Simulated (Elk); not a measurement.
# Optical spectrum of BaS, level by level

Aim: to see which settings the spectrum of BaS depends on, and what each costs.

Method: DFT, LDA, all-electron APW+lo, Dirac cores, scalar-relativistic bands, independent-particle optical response without local fields, in Elk 11.2.3 (patched build).

## 1. Starting point

Symmetry: Fm-3m, No. 225, cubic system. The conventional cell has a = 6.388 Å, b = 6.388 Å, c = 6.388 Å, α = 90.00°, β = 90.00°, γ = 90.00°. Nearest to Ba lie 6 S at 3.19 Å. S has 6 Ba at 3.19 Å nearest. Farther neighbours and most contacts between anions are not listed.

## 2. Ground state

The self-consistent density comes first; it also tells whether there is a gap, which decides the occupations and the need for a Drude term.

This step: DFT, LDA, all-electron APW+lo, Dirac cores, scalar-relativistic bands, ground state (Elk 11.2.3 (patched build)).

The input, elk.in:

```
tasks
  0
  120

xctype
  3

nempty
  12

lorbcnd
  .true.

rgkmax
  7.0

swidth
  0.0018375

maxscl
  100

epsengy
  1e-05

sppath
  './'

avec
  0.000000000000 6.035312810524 6.035312810524
  6.035312810524 0.000000000000 6.035312810524
  6.035312810524 6.035312810524 0.000000000000

atoms
  2
  'Ba.in'
  1
  0.000000000000 0.000000000000 0.000000000000   0.000 0.000 0.000
  'S.in'
  1
  0.500000000000 0.500000000000 0.500000000000   0.000 0.000 0.000

ngridk
  9 9 9
```

Run with:

```sh
$ OMP_NUM_THREADS=4 elk
```

Numbers of over 12 decimals in the logs are rounded to 6 here.

Log:

```text
┌─────────────────────────┐
│ Elk code version 11.2.3 │
└─────────────────────────┘

All units are atomic (Hartree, Bohr, etc.)

┌─────────────────────────────────────────────────┐
│ Ground-state run starting from atomic densities │
└─────────────────────────────────────────────────┘

Lattice vectors :
   0.000000000       6.035312811       6.035312811
   6.035312811       0.000000000       6.035312811
   6.035312811       6.035312811       0.000000000

Reciprocal lattice vectors :
 -0.5205351822      0.5205351822      0.5205351822
[...]
Charges :
 core                        :    46.00000000
 valence                     :    26.00000000
 interstitial                :    3.825049696
 muffin-tins (core leakage)
  species : 1 (Ba)
   atom 1                    :    53.67864361     (  0.1611709322E-05)
  species : 2 (S)
   atom 1                    :    14.49630669     (  0.6353841927E-04)
 total in muffin-tins        :    68.17495030
 total calculated charge     :    71.99999112
 total charge                :    72.00000000
 error                       :   0.8880456107E-05

┌──────────────────────────────┐
│ Self-consistent loop stopped │
└──────────────────────────────┘

Wrote STATE.OUT
[key lines of the parts left out:]
total energy                :     -8531.2836097970
```

Wall time 7.1 s (4 threads of Arm Neoverse V1, shared host); peak memory 0.09 GiB; 21 s of CPU time.

Numbers from this step:

| Quantity | Value |
| --- | --- |
| total energy | -8531 Ha |
| Fermi energy | 4.647 eV |
| DOS at the Fermi level | 2.34e-9 states/eV/cell |
| gap on the k-mesh | 2.049 eV |
| direct gap on the mesh | 2.160 eV |

There is a gap, 2.05 eV on this mesh (points off the mesh can give less), so no carriers' term is needed.

## 3. Independent particles

With the density converged, the vertical transitions are summed over the zone.

This step: DFT, LDA, all-electron APW+lo, Dirac cores, scalar-relativistic bands, independent-particle optical response without local fields (Elk 11.2.3 (patched build)).

elk.in, as its differences from that of step 2:

```diff
@@ -1,4 +1,6 @@
 tasks
-  0
-  120
+  121
+
+optcomp
+  1 1
 
@@ -17,9 +19,7 @@
 swidth
-  0.0018375
+  0.0055124
 
-maxscl
-  100
-
-epsengy
-  1e-05
+wplot
+  400 100 0
+  0.0 0.58799
```

Run with:

```sh
$ OMP_NUM_THREADS=4 elk
```

Log:

```text
┌─────────────────────────────────┐
│ Elk code version 11.2.3 started │
└─────────────────────────────────┘

┌────────────────────┐
│ Current task : 121 │
└────────────────────┘

Info(dielectric):
 dielectric tensor written to EPSILON_ij.OUT
 optical conductivity written to SIGMA_ij.OUT
 for components
  i = 1, j = 1

┌──────────────────┐
│ Elk code stopped │
└──────────────────┘
```

Elapsed: 1.1 s, on 4 threads; peak memory 0.04 GiB; 4.4 s of CPU time.

Numbers from this step:

- electronic dielectric constant ε∞, mean over x, y and z (by symmetry where fewer were run): 5.433
- main peak of Im epsilon, first axis: 5.961 eV
- centre of weight of the strongest loss peak in the window: 10.90 eV

Values under the direct gap are tails of Lorentzian lines. Im ε, E ∥ x against photon energy; read off at these points:

```tsv
photon energy (eV)	Im ε, E ∥ x
0.00	0
0.50	0.0298
1.00	0.0688
1.50	0.143
2.00	0.509
2.50	1.81
3.00	2.29
3.50	2.92
4.00	3.41
4.50	3.96
5.00	5.79
5.50	6.01
6.00	7.58
6.50	6.89
6.72	7.29
7.00	5.36
7.50	5.03
8.00	3.64
8.50	2.19
9.00	2.15
9.50	1.79
10.00	1.35
10.50	1.05
11.00	0.810
11.50	0.673
12.00	0.533
12.50	0.716
13.00	1.25
13.50	1.67
14.00	1.44
14.50	1.97
15.00	2.02
15.50	1.95
```

## 4. RPA with local fields

The induced potential is part of this response.

This step: DFT, LDA, all-electron APW+lo, Dirac cores, scalar-relativistic bands, RPA, optical limit (Elk 11.2.3 (patched build)).

elk.in, as its differences from that of step 3:

```diff
@@ -1,3 +1,9 @@
 tasks
-  121
+  320
+
+fxctype
+  1
+
+gmaxrf
+  2.0
```

Run with:

```sh
$ OMP_NUM_THREADS=4 elk
```

Log:

```text
┌─────────────────────────────────┐
│ Elk code version 11.2.3 started │
└─────────────────────────────────┘

┌────────────────────┐
│ Current task : 320 │
└────────────────────┘

Info(tddftlr):
 Dielectric tensor written to EPSILON_TDDFT_ij.OUT
 Inverse written to EPSINV_TDDFT_ij.OUT
 Macroscopic part written to EPSM_TDDFT_ij.OUT
 for components
  i = 1, j = 1

 Faraday angle parameters Δδ and Δβ written to FARADAY.OUT
 MOKE Kerr angle written to KERR_TDDFT.OUT
 Magnetic linear dichroism (MLD) spectrum written to MLD.OUT

 Note that the q-vector is zero and therefore the head of the
 tensor is a 3 × 3 matrix and the wings are 3 × ngrf matrices

┌──────────────────┐
│ Elk code stopped │
└──────────────────┘
```

Wall time 3.2 min (4 threads); peak memory 0.15 GiB; 12 min of CPU time.

Numbers from this step:

| Quantity | Value |
| --- | --- |
| electronic dielectric constant ε∞, mean over x, y and z (by symmetry where fewer were run) | 4.640 |
| main peak of Im epsilon, first axis | 6.742 eV |
| centre of weight of the strongest loss peak in the window | 11.35 eV |

The runs together. The Im ε by photon energy; read off at these points:

```tsv
photon energy (eV)	base run	RPA with local fields
0.00	0	-
0.50	0.0298	0.0230
1.00	0.0688	0.0531
1.50	0.143	0.110
2.00	0.509	0.387
2.50	1.81	1.33
3.00	2.29	1.65
3.50	2.92	2.12
4.00	3.41	2.67
4.50	3.96	3.19
5.00	5.79	4.46
5.50	6.01	4.81
6.00	7.58	6.17
6.50	6.89	5.75
6.72	7.29	6.43
6.76	7.12	6.44
7.00	5.36	4.94
7.50	5.03	4.75
8.00	3.64	3.36
8.50	2.19	2.28
9.00	2.15	2.09
9.50	1.79	1.72
10.00	1.35	1.37
10.50	1.05	1.13
11.00	0.810	0.900
11.50	0.673	0.857
12.00	0.533	0.696
12.50	0.716	0.578
13.00	1.25	0.732
13.50	1.67	0.962
14.00	1.44	0.756
14.50	1.97	0.750
15.00	2.02	0.725
15.50	1.95	0.869
```

ε∞ goes from 5.43 to 4.64, the main peak, at 5.96 eV before, now lies at 6.74 eV (another peak of like height takes the lead) and the centre of weight of the strongest loss peak goes from 10.9 to 11.3 eV, at 24 times the base run's time with the bands' step included (this step alone took 3.2 min, against 1.1 s).

## 5. Bootstrap kernel

A long-range kernel whose strength is iterated with ε.

This step: DFT, LDA, all-electron APW+lo, Dirac cores, scalar-relativistic bands, linear-response TDDFT with the bootstrap kernel, optical limit (Elk 11.2.3 (patched build)).

elk.in, as its differences from that of step 4:

```diff
@@ -4,3 +4,3 @@
 fxctype
-  1
+  210
```

Run with:

```sh
$ OMP_NUM_THREADS=4 elk
```

Log:

```text
┌─────────────────────────────────┐
│ Elk code version 11.2.3 started │
└─────────────────────────────────┘

┌────────────────────┐
│ Current task : 320 │
└────────────────────┘
Info(tddftlr): done 10 bootstrap iterations
 head of matrix v⁻¹⸍² f_xc v⁻¹⸍² :   0.1534236646
  multiplied by -4π gives α :   -1.927978631

Info(tddftlr):
 Dielectric tensor written to EPSILON_TDDFT_ij.OUT
 Inverse written to EPSINV_TDDFT_ij.OUT
 Macroscopic part written to EPSM_TDDFT_ij.OUT
 for components
  i = 1, j = 1

 Faraday angle parameters Δδ and Δβ written to FARADAY.OUT
 MOKE Kerr angle written to KERR_TDDFT.OUT
 Magnetic linear dichroism (MLD) spectrum written to MLD.OUT

 Note that the q-vector is zero and therefore the head of the
 tensor is a 3 × 3 matrix and the wings are 3 × ngrf matrices

┌──────────────────┐
│ Elk code stopped │
└──────────────────┘
```

Wall time 3.2 min (4 threads); peak memory 0.15 GiB.

Read-outs, printed or worked out from the files:

| Quantity | Value |
| --- | --- |
| electronic dielectric constant ε∞, mean over x, y and z (by symmetry where fewer were run) | 5.195 |
| main peak of Im epsilon, first axis | 5.938 eV |
| centre of weight of the strongest loss peak in the window | 11.21 eV |

The runs together. The Im ε by photon energy; read off at these points:

```tsv
photon energy (eV)	RPA with local fields	bootstrap kernel
0.50	0.0230	0.0308
1.00	0.0531	0.0719
1.50	0.110	0.152
2.00	0.387	0.563
2.50	1.33	1.97
3.00	1.65	2.41
3.50	2.12	3.12
4.00	2.67	3.68
4.50	3.19	4.41
5.00	4.46	5.99
5.50	4.81	5.80
5.92	5.96	6.89
6.00	6.17	6.76
6.50	5.75	5.94
6.76	6.44	5.97
7.00	4.94	4.49
7.50	4.75	4.09
8.00	3.36	2.92
8.50	2.28	1.94
9.00	2.09	1.87
9.50	1.72	1.55
10.00	1.37	1.25
10.50	1.13	1.05
11.00	0.900	0.842
11.50	0.857	0.801
12.00	0.696	0.645
12.50	0.578	0.553
13.00	0.732	0.734
13.50	0.962	0.972
14.00	0.756	0.753
14.50	0.750	0.794
15.00	0.725	0.782
15.50	0.869	0.951
```

Against “RPA with local fields”: ε∞ goes from 4.64 to 5.20, the main peak, at 6.74 eV before, now lies at 5.94 eV (another peak of like height takes the lead) and the centre of weight of the strongest loss peak goes from 11.3 to 11.2 eV, at about the same cost with the bands' step included (this step alone took 3.2 min, against 3.2 min).

## 6. Ground state with PBE

The potential changes, so the ground state is converged anew from the last density.

This step: DFT, PBE, all-electron APW+lo, Dirac cores, scalar-relativistic bands, ground state (Elk 11.2.3 (patched build)).

elk.in, as its differences from that of step 5:

```diff
@@ -1,15 +1,7 @@
 tasks
-  320
-
-fxctype
-  210
-
-gmaxrf
-  2.0
-
-optcomp
-  1 1
+  1
+  120
 
 xctype
-  3
+  20
 
@@ -25,7 +17,9 @@
 swidth
-  0.0055124
+  0.0018375
 
-wplot
-  400 100 0
-  0.0 0.58799
+maxscl
+  100
+
+epsengy
+  1e-05
```

Run with:

```sh
$ OMP_NUM_THREADS=4 elk
```

Log:

```text
   :     -725.09304994631
 electron-nuclear            :     -19325.837075023
 Hartree                     :      2657.3889386214
 Madelung                    :     -10382.841160009
 xc potential                :     -289.34859281857
 exchange                    :     -220.26203843958
 correlation                 :     -3.675520
 electron entropic           :    -0.47850154851407E-11
 total energy                :     -8536.5095718629

Density of states at Fermi energy :   0.6324793328E-07
 (states/Hartree/unit cell)

[...]
Charges :
 core                        :    46.00000000
 valence                     :    26.00000000
 interstitial                :    3.788231918
 muffin-tins (core leakage)
  species : 1 (Ba)
   atom 1                    :    53.68282429     (  0.5055389138E-05)
  species : 2 (S)
   atom 1                    :    14.52894379     (  0.7010366896E-04)
 total in muffin-tins        :    68.21176808
 total calculated charge     :    71.99998641
 total charge                :    72.00000000
 error                       :   0.1358568564E-04

┌──────────────────────────────┐
│ Self-consistent loop stopped │
└──────────────────────────────┘

Wrote STATE.OUT
[key lines of the parts left out:]
total energy                :     -8538.7213248671
```

Wall time 9.9 s (4 threads); peak memory 0.1 GiB.

This step gave:

| Property | Result |
| --- | --- |
| total energy | -8539 Ha |
| Fermi energy | 4.902 eV |
| DOS at the Fermi level | 2.01e-9 states/eV/cell |
| gap on the k-mesh | 2.258 eV |
| direct gap on the mesh | 2.364 eV |

With PBE the gap on the mesh is 2.26 eV, against 2.05 eV in the first ground state.

## 7. Functional PBE

The cell stays as it is, so only the potential changes with the functional.

This step: DFT, PBE, all-electron APW+lo, Dirac cores, scalar-relativistic bands, independent-particle optical response without local fields (Elk 11.2.3 (patched build)).

elk.in, as its differences from that of step 6:

```diff
@@ -1,4 +1,6 @@
 tasks
-  1
-  120
+  121
+
+optcomp
+  1 1
 
@@ -17,9 +19,7 @@
 swidth
-  0.0018375
+  0.0055124
 
-maxscl
-  100
-
-epsengy
-  1e-05
+wplot
+  400 100 0
+  0.0 0.58799
```

Run with:

```sh
$ OMP_NUM_THREADS=4 elk
```

Log:

```text
┌─────────────────────────────────┐
│ Elk code version 11.2.3 started │
└─────────────────────────────────┘

Info(readinput): the functional depends on the density's gradient
 muffin-tin radial points multiplied by    2.00000
 (not where nrmtscf is given)

┌────────────────────┐
│ Current task : 121 │
└────────────────────┘

Info(dielectric):
 dielectric tensor written to EPSILON_ij.OUT
 optical conductivity written to SIGMA_ij.OUT
 for components
  i = 1, j = 1

┌──────────────────┐
│ Elk code stopped │
└──────────────────┘
```

Wall time 1.3 s (4 threads); peak memory 0.04 GiB; 5 s of CPU time.

This step gave:

```
electronic dielectric constant ε∞, mean over x, y and z (by symmetry where fewer were run) : 5.104
main peak of Im epsilon, first axis                                                        : 6.105 eV
centre of weight of the strongest loss peak in the window                                  : 11.00 eV
```

The runs together. Im ε against photon energy; read off at these points:

```tsv
photon energy (eV)	base run	functional PBE
0.00	0	0
0.50	0.0298	0.0235
1.00	0.0688	0.0529
1.50	0.143	0.101
2.00	0.509	0.238
2.50	1.81	0.916
3.00	2.29	1.75
3.50	2.92	1.99
4.00	3.41	3.02
4.50	3.96	3.52
5.00	5.79	4.89
5.50	6.01	6.23
6.00	7.58	6.96
6.12	6.94	7.46
6.50	6.89	6.63
6.72	7.29	6.88
7.00	5.36	5.71
7.50	5.03	5.33
8.00	3.64	3.36
8.50	2.19	2.51
9.00	2.15	1.89
9.50	1.79	1.90
10.00	1.35	1.53
10.50	1.05	1.13
11.00	0.810	0.907
11.50	0.673	0.721
12.00	0.533	0.533
12.50	0.716	0.594
13.00	1.25	1.19
13.50	1.67	1.44
14.00	1.44	1.43
14.50	1.97	1.95
14.60	1.87	2.11
15.00	2.02	1.86
15.50	1.95	1.92
```

ε∞ goes from 5.43 to 5.10, the main peak goes from 5.96 to 6.10 eV and the centre of weight of the strongest loss peak goes from 10.9 to 11.0 eV, at 1.4 times the base run's time with the bands' step included (this step alone took 1.3 s, against 1.1 s).

## 8. Ground state with TB-mBJ

This step: DFT, mBJ, all-electron APW+lo, Dirac cores, scalar-relativistic bands, ground state (Elk 11.2.3 (patched build)).

elk.in, as its differences from that of step 7:

```diff
@@ -1,9 +1,10 @@
 tasks
-  121
-
-optcomp
-  1 1
+  1
+  120
 
 xctype
-  20
+  100 208 12
+
+metagga
+  .true.
 
@@ -19,7 +20,9 @@
 swidth
-  0.0055124
+  0.0018375
 
-wplot
-  400 100 0
-  0.0 0.58799
+maxscl
+  100
+
+epsengy
+  1e-05
```

Run with:

```sh
$ OMP_NUM_THREADS=4 elk
```

Log:

```text
58.2512561188
 Madelung                    :     -10388.482905755
 xc potential                :     -298.06520694563
 exchange                    :      0.000000
 correlation                 :      0.000000
 electron entropic           :    -0.41668248148730E-11
 total energy                :     -8308.9575218524

Density of states at Fermi energy :   0.5458904125E-07
 (states/Hartree/unit cell)

Estimated indirect band gap :   0.8326681192E-01
 from k-point 1 to k-point 24
Estimated direct band gap   :   0.8716799853E-01
 at k-point 24
[...]
valence                     :    26.00000000
 interstitial                :    3.675353396
 muffin-tins (core leakage)
  species : 1 (Ba)
   atom 1                    :    53.70291440     (  0.4884158706E-05)
  species : 2 (S)
   atom 1                    :    14.62173220     (  0.6493296199E-04)
 total in muffin-tins        :    68.32464660
 total calculated charge     :    72.00001552
 total charge                :    72.00000000
 error                       :   0.1552318035E-04

Tran-Blaha '09 constant c :    1.258716095

┌──────────────────────────────┐
│ Self-consistent loop stopped │
└──────────────────────────────┘

Wrote STATE.OUT
[key lines of the parts left out:]
total energy                :     -8314.3972480709
```

Elapsed: 38 s, on 4 threads; peak memory 0.21 GiB; 1.8 min of CPU time.

Read-outs, printed or worked out from the files:

| Property | Result |
| --- | --- |
| Fermi energy | 5.011 eV |
| DOS at the Fermi level | 2.00e-9 states/eV/cell |
| gap on the k-mesh | 3.239 eV |
| direct gap on the mesh | 3.318 eV |

With TB-mBJ the gap on the mesh is 3.24 eV, against 2.05 eV in the first ground state.

## 9. Functional TB-mBJ

The TB-mBJ potential is a meta-GGA potential fitted to gaps; it has no energy functional, so it serves for bands and spectra only.

This step: DFT, mBJ, all-electron APW+lo, Dirac cores, scalar-relativistic bands, independent-particle optical response without local fields (Elk 11.2.3 (patched build)).

elk.in, as its differences from that of step 8:

```diff
@@ -1,4 +1,6 @@
 tasks
-  1
-  120
+  121
+
+optcomp
+  1 1
 
@@ -20,9 +22,7 @@
 swidth
-  0.0018375
+  0.0055124
 
-maxscl
-  100
-
-epsengy
-  1e-05
+wplot
+  400 100 0
+  0.0 0.58799
```

Run with:

```sh
$ OMP_NUM_THREADS=4 elk
```

Log:

```text
┌─────────────────────────────────┐
│ Elk code version 11.2.3 started │
└─────────────────────────────────┘

Info(readinput): parameters set by metagga option
 lmaxi : 2
 gmaxvr :    16.00000000
 nrmtscf :    3.000000000
 msmgmt : 4
 epspot :    1000000.000
 epsengy :   0.1000000000E-05
 rminall :   0.1000000000E-04

┌────────────────────┐
│ Current task : 121 │
└────────────────────┘

Info(dielectric):
 dielectric tensor written to EPSILON_ij.OUT
 optical conductivity written to SIGMA_ij.OUT
 for components
  i = 1, j = 1

┌──────────────────┐
│ Elk code stopped │
└──────────────────┘
```

The job ended after 1.5 s (4 threads; peak memory 0.06 GiB).

Read-outs, printed or worked out from the files:

```
electronic dielectric constant ε∞, mean over x, y and z (by symmetry where fewer were run) : 4.168
main peak of Im epsilon, first axis                                                        : 7.152 eV
centre of weight of the strongest loss peak in the window                                  : 11.20 eV
```

TB-mBJ gaps from this build of Elk lie 0.1 to 0.25 eV off published all-electron values in test cases.

The runs together. The Im ε by photon energy; read off at these points:

```tsv
photon energy (eV)	base run	functional TB-mBJ
0.00	0	0
0.50	0.0298	0.0108
1.00	0.0688	0.0228
1.50	0.143	0.0377
2.00	0.509	0.0590
2.50	1.81	0.0964
3.00	2.29	0.205
3.50	2.92	0.780
4.00	3.41	1.37
4.50	3.96	1.93
5.00	5.79	2.34
5.50	6.01	3.36
6.00	7.58	6.05
6.50	6.89	6.31
6.72	7.29	6.82
7.00	5.36	6.94
7.16	5.26	7.64
7.50	5.03	5.46
8.00	3.64	4.45
8.50	2.19	3.12
9.00	2.15	1.97
9.50	1.79	1.95
10.00	1.35	2.29
10.50	1.05	1.61
11.00	0.810	1.08
11.50	0.673	0.867
12.00	0.533	0.554
12.50	0.716	0.589
13.00	1.25	1.18
13.50	1.67	1.53
14.00	1.44	1.22
14.50	1.97	1.51
15.00	2.02	1.79
15.50	1.95	1.98
```

ε∞ goes from 5.43 to 4.17, the main peak goes from 5.96 to 7.15 eV and the centre of weight of the strongest loss peak goes from 10.9 to 11.2 eV, at 4.8 times the base run's time with the bands' step included (this step alone took 1.5 s, against 1.1 s).

[end of part 1 of 2]

[Machine, clock and banner lines and Python warnings are left out of the logs.]

[Logs are printed without paths, hosts, clocks, repeated set-up lines and the standing remarks that a program may print on its own settings, such as how far it seeks lower states.]

[Hosts, paths, dates, database ids (printed as entryN), source tags and the programs' standing remarks are cut or masked in the printed files.]
